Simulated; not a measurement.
## MoS2 (2H monolayer): band gap by G0W0 on PBEsol

How far does one-shot GW move the PBEsol gap of MoS2 (2H monolayer)?

Method: PBEsol, then G0W0 on it, plane waves, PAW.

**What was measured.**

- Gap 2.161 ± 0.003 eV: free-particle direct gap at K; magneto-absorption of Rydberg excitons; 4 K; monolayer (exfoliated monolayer encapsulated in hBN, sample 1) (“Revealing exciton masses and dielectric properties of monolayer semiconductors with high magnetic fields”, 2019, pmc:6744484).

- Gap 2.18 ± 0.005 eV: quasiparticle gap at K, A series, from Rydberg series fit; photocurrent spectroscopy with Keldysh exciton fit; 5 K; monolayer (hBN-encapsulated monolayer phototransistor) (“Excitons, trions and Rydberg states in monolayer MoS2 revealed by low temperature photocurrent spectroscopy”, 2020, arxiv:2004.02526).

- Gap 2.7 ± 0.01 eV: quasiparticle gap at K, electron density 1.8e12 cm-2; photoluminescence excitation spectroscopy; 80 K; monolayer on SiO2/Si (“Optically discriminating carrier-induced quasiparticle band gap and exciton energy renormalization in monolayer MoS2”, 2017, arxiv:1712.00820).

- Gap 1.85 eV: optical gap, direct exciton emission at K from PL; photoluminescence, 532 nm; 300 K; monolayer (“Observation of interlayer phonon modes in van der Waals heterostructures”, 2014, arxiv:1410.4224).

- Gap 1.83 eV: direct optical gap (absorption threshold, includes excitonic effects); spectroscopic ellipsometry, absorption edge extrapolation; monolayer (CVD-grown monolayer transferred to fused silica) on fused silica (“Broad Band Optical Properties of Large Area Monolayer CVD Molybdenum Disulfide”, 2014, arxiv:1407.6997).

This is a selection; 32 further reports are not listed.

## Step 1: Set-up

The cell holds 3 atoms: 1 Mo and 2 S. Cell: a = 3.117 Å, b = 3.117 Å, c = 29.500 Å, α = 90.0°, β = 90.0°, γ = 120.0°. Vacuum lies along c.

The structure was relaxed with PBEsol-D3(BJ). The runs that relaxed it are not among those shown. The default PAW set here is soft_1. Its files were made with PBE; for other functionals the partial waves and projectors stay those of PBE. The Coulomb interaction is cut off across the vacuum.

## Step 2: The PBEsol band structure

The cheap functional maps the bands first; the places of the edges decide which points the dearer methods must see.

This step: DFT, PBEsol, plane waves, PAW.

Contents of input.yaml:

```yaml
crystal:
  lattice:
    - [3.1168032804, 0.0, 0.0]
    - [-1.5584016402, 2.6992308194, 0.0]
    - [0.0, 0.0, 29.5]
  atoms:
    - { symbol: Mo, position: [0.3333333333, 0.6666666667, 0.5] }
    - { symbol: S, position: [0.6666666667, 0.3333333333, 0.5530291755] }
    - { symbol: S, position: [0.6666666667, 0.3333333333, 0.4469708245] }
  periodic: [true, true, false]
kpoints:
  mp_grid: { grid: [9, 9, 1] }
  band_path:
    path:
      - [0, 0, 0]
      - [0.5, 0, 0]
      - [0.3333333333333, 0.3333333333333, 0]
      - [0, 0, 0]
    npoints: 10
hamiltonian:
  xc: pbesol
  pseudopotentials: { kind: paw, paw: { folder: "./paw" } }
scf:
  occupations: { method: fermi_dirac, width: 0.02 }
  n_extra_bands: 5
output:
  eigenvalues: true
  write_density: true
  write_potential: true
  elf: true
  volumetric_format: npy
```

On the command line:

```sh
$ dft run input.yaml --threads 3 --pin off --max-ram 92160MiB --backend cuda --events-out ev --progress --plain --runs-dir out --devices 1 --max-vram 13GiB
```

Numbers of over 12 decimals in the logs are rounded to 6 here.

Output:

```text
Warning: <dir> the record states the generating functional pbe (its physics header spells it `PBE`), which answers neither for hamiltonian.xc's functional nor for the pbesol family's — results may be inconsistent (PPs are generated against a specific XC)
Warning: <dir> the record states the generating functional pbe (its physics header spells it `PBE`), which answers neither for hamiltonian.xc's functional nor for the pbesol family's — results may be inconsistent (PPs are generated against a specific XC)
scf.n_extra_bands = 5 over 13 filled bands (N_el = 26.0): the run solves 18 bands
GPUs: using 1 of 1 available (devices: 1).
Engine: dft, x86_64-unknown-linux-gnu
Pseudopotentials: kind: paw
Pseudopotential: Mo, paw, valence charge 14, recommended cutoff 420 eV (normal), <dir>
Pseudopotential: S, paw, valence charge 6, recommended cutoff 420 eV (normal), <dir>
Functional definition: PBEsol
  exchange = pbesol_x
  correlation = pbesol_c
device memory: the entry about to start is reckoned to put 1.6 GiB on a device that reports 71.5 GiB free (of which the cap on the GPU budget leaves the run 13.0 GiB)
GPU FFT provider: cuFFT
GPU libraries: cuBLAS 13.8.2, cuFFT 12.4.0, cuSOLVER 12.3.4
Crystal: 3 atoms, lattice volume = 248.183 Å³
Basis set: ecut = 420 eV, 4803 PW (Γ)
Bands: 18, of which v1, the nominal top of the filled ones, is band 13 counted from 1 (12 counted from 0)
Symmetry: 12 space group operations
Space group: P-6m2 (ITA 187), of the structure as read, at distance tolerance 6.3e-5 Å
k-points: 12 of 81 (time reversal used)
Non-local potential: Mo, projectors of the file, l = 0: 3, l = 1: 2, l = 2: 2, l = 3: 1
Non-local potential: S, projectors of the file, l = 0: 2, l = 1: 2, l = 2: 1
PAW form: soft (Blöchl's): semilocal exchange-correlation on the pseudo side does not see the compensation charge
PAW frozen core: Mo, regenerated for the run's functional, and the local potential with it (the file was generated under x = pbe(κ = 0.804, μ = 0.219515), c = pbe(β = 0.066725))
PAW frozen core: S, regenerated for the run's functional, and the local potential with it (the file was generated under x = pbe(κ = 0.804, μ = 0.219515), c = pbe(β = 0.066725))
PAW one-centre angular grid: Mo, 590 points (default); XC on 64 Gauss nodes
PAW one-centre angular grid: S, 110 points (default); XC on 64 Gauss nodes
Initial density: superposition of atomic densities (neutral atoms: chi_scale 0, normalization atom)
Initial wavefunctions: pseudopotential atomic-orbital guess
GPU buffer pool allocated for 115200 grid points (all kernels)
GPU transforms: local potential and band sums: pruned to the plane-wave sphere, on 24×24×200
Functional: x = pbesol(κ = 0.804, μ = 0.123457), c = pbesol(β = 0.046)
SCF iter   1: F=—  HF=-6671.561703 eV  |F-HF|=—  |Δ(HF+E_count)|=         —  Δρ=3.95e-2  dr2=5.54e0  ethr=3.10e-3  ⟨swp⟩=20.1  Hψ=2666  notcnv=0
preconditioner: auto → none  [insulator: Δε(μ)=1.928 eV  Ē_g=9.766 eV  σ=0.020 eV  W_gap=1.00  n_scr=16 (ndim 8)  ℏωp=10.0 eV  f_vac=0.756  D(μ)=0.00/eV (n_scr^D=0)  ε∞_Penn≈2.0]
SCF iter   2: F=—  HF=-6672.385023 eV  |F-HF|=—  |Δ(HF+E_count)|=   8.23e-1  Δρ=4.92e-2  dr2=1.71e1  ethr=3.10e-3  ⟨swp⟩=5.6  Hψ=858  notcnv=0  defer=12  recentre
SCF iter   3: F=—  HF=-6670.484502 eV  |F-HF|=—  |Δ(HF+E_count)|=    1.90e0  Δρ=2.05e-2  dr2=1.64e0  ethr=3.10e-3  ⟨swp⟩=5.4  Hψ=755  notcnv=0
SCF iter   4: F=—  HF=-6670.176254 eV  |F-HF|=—  |Δ(HF+E_count)|=   3.08e-1  Δρ=5.59e-3  dr2=3.47e-2  ethr=3.10e-3  ⟨swp⟩=4.0  Hψ=595  notcnv=0  defer=12
SCF iter   5: F=—  HF=-6670.172912 eV  |F-HF|=—  |Δ(HF+E_count)|=   3.34e-3  Δρ=2.24e-3  dr2=1.98e-2  ethr=1.33e-4  ⟨swp⟩=3.7  Hψ=560  notcnv=0  defer=12
SCF iter   6: F=—  HF=-6670.168767 eV  |F-HF|=—  |Δ(HF+E_count)|=   4.15e-3  Δρ=3.15e-4  dr2=1.48e-4  ethr=7.61e-5  ⟨swp⟩=3.6  Hψ=451  notcnv=0  defer=12
SCF iter   7: F=—  HF=-6670.168703 eV  |F-HF|=—  |Δ(HF+E_count)|=   6.37e-5  Δρ=5.33e-5  dr2=1.66e-5  ethr=5.67e-7  ⟨swp⟩=3.9  Hψ=554  notcnv=0  defer=12
SCF iter   8: F=—  HF=-6670.168725 eV  |F-HF|=—  |Δ(HF+E_count)|=   2.16e-5  Δρ=1.41e-5  dr2=2.80e-7  ethr=6.39e-8  ⟨swp⟩=3.2  Hψ=413  notcnv=0  defer=12
SCF iter   9: F=-6670.168725 eV  HF=-6670.168725 eV  |F-HF|=4.64e-8  |Δ(HF+E_count)|=   1.33e-7  Δρ=3.16e-6  dr2=5.39e-8  ethr=3.85e-10  ⟨swp⟩=17.7  Hψ=1207  notcnv=0
SCF 1 converged in 9 iterations: F = -6670.168725 eV  dr2 = 5.39e-8
  greatest PAW one-centre occupation: 0.999 electrons in one spin orbital (limit 2), on the Mo atom at site 0 (counted from 0), in its partial waves of l = 0
device memory: the entry about to start is reckoned to put 1.5 GiB on a device that reports 71.3 GiB free (of which the cap on the GPU budget leaves the run 13.0 GiB)
NSCF: frozen V_eff on 31 k-points, pencils in batches of 32, up to order 80
WARN: The output density's exchange-correlation potential varies sharply where the density is thin. Do not read a vacuum level from v_tot or v_xc, or from such a field of the output density. On a cell that repeats whose density bears no net charge and no dipole along the vacuum's axis use v_es (v_loc + v_h of the components); under efield.dipole_correction with no amplitude use v_es + v_field, which holds any externa [...]
SCF converged after 9 iterations
Free energy (F): -6670.168725 eV
Harris-Foulkes:  -6670.168725 eV  (|F-HF|=4.64e-8)
Internal energy: -6670.168725 eV  (E = F + TS)
E sigma→0 (E₀):  -6670.168725 eV
Fermi energy:    -4.988341 eV
--- Per-component energies (eV) ---
  E_band       = -576.443542
  E_kinetic    = 635.943887
  E_local      = -45013.992909  (includes V_loc(G=0)·N_el)
  E_nonlocal   = 219.147856
  E_hartree    = 22074.082287
  E_xc         = -352.321865
  E_vxc        = -385.793426  (∫ρ·V_xc dr)
  E_paw        = -4338.700501  (= ΣΔE_a)
  E_vpaw       = -179.935563  (= ΣTr[D̂ρ^β])
  E_aug_tail   = 0.000041  (compensation charges beyond the density's cutoff)
  E_ewald      = 20105.339281
  E_core_change = 0.333199  (= ΣΔE_core)
  E_smearing   = -0.000000  (= −TS)
  E_closure    = 0.000000  (closes the sum)
  Σ components = -6670.168725   (vs F -6670.168725, Δ=0.00e0)
--- Band table (eV; the first three rows and the last of 12) ---
  k-point 0: bands = [... 9 lower, -7.8751, -7.3522, -7.3522, -6.1022, -2.9846, -2.9846, -2.7229, -2.7229, ... 1 higher]
  k-point 1: bands = [... 9 lower, -8.3197, -7.6531, -7.0169, -6.1762, -3.2442, -3.1996, -2.9401, -2.6618, ... 1 higher]
  k-point 2: bands = [... 9 lower, -8.2601, -7.7789, -7.1946, -6.6077, -3.7531, -3.3444, -3.0274, -2.0576, ... 1 higher]
  k-point 11: bands = [... 9 lower, -9.5140, -8.9433, -8.1767, -5.9359, -4.0396, -2.9303, -2.1766, -0.7007, ... 1 higher]
```

It took 18 s on 1 × NVIDIA H100 80GB HBM3 (shared by 6 runs) with 3 threads of AMD EPYC 7R13 (Zen 3), shared host; peak memory 0.93 GiB; 3.4 s of CPU time.

Reading the cycles: dr2 is the Hartree energy of the density residual (eV), the measure of convergence; HF is the Harris–Foulkes estimate of the energy, which meets the free energy F at convergence.

Numbers from this step:

```yaml
filled_bands: 13
gap: 1.896 eV
valence_top_at: K
conduction_bottom_at: K
least_direct_gap: 1.896 eV
cell_height: 29.5 Å
thickness_between_outer_atoms: 3.129 Å
ionisation_potential_top_face: 5.936 eV
electron_affinity_top_face: 4.040 eV
```

The gap is direct, at (0.333, 0.333, 0.000).

The electronic bands at the labelled points (eV, zero at the top of the highest nominally filled band):

| point | band 10 | band 11 | band 12 | band 13 | band 14 | band 15 | band 16 | band 17 |
| --- | --- | --- | --- | --- | --- | --- | --- | --- |
| Γ | -1.94 | -1.42 | -1.42 | -0.17 | 2.95 | 2.95 | 3.21 | 3.21 |
| halfway | -2.47 | -1.68 | -1.38 | -0.82 | 2.18 | 2.51 | 3.05 | 4.01 |
| M | -3.20 | -1.99 | -0.83 | -0.68 | 2.49 | 2.97 | 3.96 | 4.52 |
| halfway | -3.24 | -2.38 | -1.97 | -0.30 | 2.36 | 3.28 | 3.54 | 4.61 |
| K | -3.58 | -3.01 | -2.24 | 0.00 | 1.90 | 3.01 | 3.76 | 5.24 |
| halfway | -3.31 | -1.94 | -1.03 | -0.82 | 1.93 | 2.63 | 2.79 | 4.40 |
| Γ | -1.94 | -1.42 | -1.42 | -0.17 | 2.95 | 2.95 | 3.21 | 3.21 |

Electrostatic potential energy in the ca plane at fractional y = 0.333, with atoms of S within 0.2 Å of it. With pseudopotentials it is smooth inside the atoms' cores, unlike the true potential.

Ten even steps from '0' (-46 eV) to '9' (0 eV), each cell a mean:
```
99999999999999999985357877764469999999999999
99999999999999999850004888610027999999999999
99999999999999999830103888601107999999999999
99999999999999999850005888720028999999999999
99999999999999999986467777775579999999999999
99999999999999999999888655788899999999999999
99999999999999999999987544789999999999999999
99999999999999999998888656788899999999999999
```
Columns run along c (16.0 Å, from fractional 0.20 to 0.74 of the cell; values clipped at the 3rd and 97th percentile), rows up along a (3.1 Å). Atoms in or near the plane, at fractional coordinates: S at (0.55, 0.67), S at (0.45, 0.67).

ELF in the ca plane at fractional y = 0.333, with atoms of S within 0.2 Å of it. It is the smooth field of the valence electrons, not physical close to the nuclei.

Values, 5 rows by 16 columns, each cell a mean:
```
0.00 0.00 0.00 0.00 0.02 0.33 0.83 0.71 0.44 0.46 0.71 0.82 0.32 0.02 0.00 0.00
0.00 0.00 0.00 0.00 0.04 0.52 0.90 0.24 0.49 0.50 0.24 0.90 0.50 0.04 0.00 0.00
0.00 0.00 0.00 0.00 0.02 0.34 0.82 0.69 0.44 0.46 0.69 0.82 0.32 0.02 0.00 0.00
0.00 0.00 0.00 0.00 0.00 0.04 0.26 0.43 0.27 0.27 0.44 0.26 0.04 0.00 0.00 0.00
0.00 0.00 0.00 0.00 0.00 0.03 0.24 0.42 0.25 0.25 0.42 0.23 0.03 0.00 0.00 0.00
```
Columns run along c (16.0 Å, from fractional 0.20 to 0.74 of the cell), rows up along a (3.1 Å). Atoms in or near the plane, at fractional coordinates: S at (0.55, 0.67), S at (0.45, 0.67).

(Continued in part 2 of 2.)

[Paths, hosts, dates, memory and timing lines, banners, echoed tables and standing remarks are left out of the program output.]

[Logs are printed without paths, hosts, clocks, repeated set-up lines and the standing remarks that a program may print on its own settings, such as how far it seeks lower states.]

[Runs of the session that timed out or met a known fault of the program may be left out.]

[Cells called generated may have been cut or substituted from an entry of the Crystallography Open Database or the Materials Project.]

[Hosts, paths, dates, database ids (printed as entryN), source tags and the programs' standing remarks are cut or masked in the printed files.]
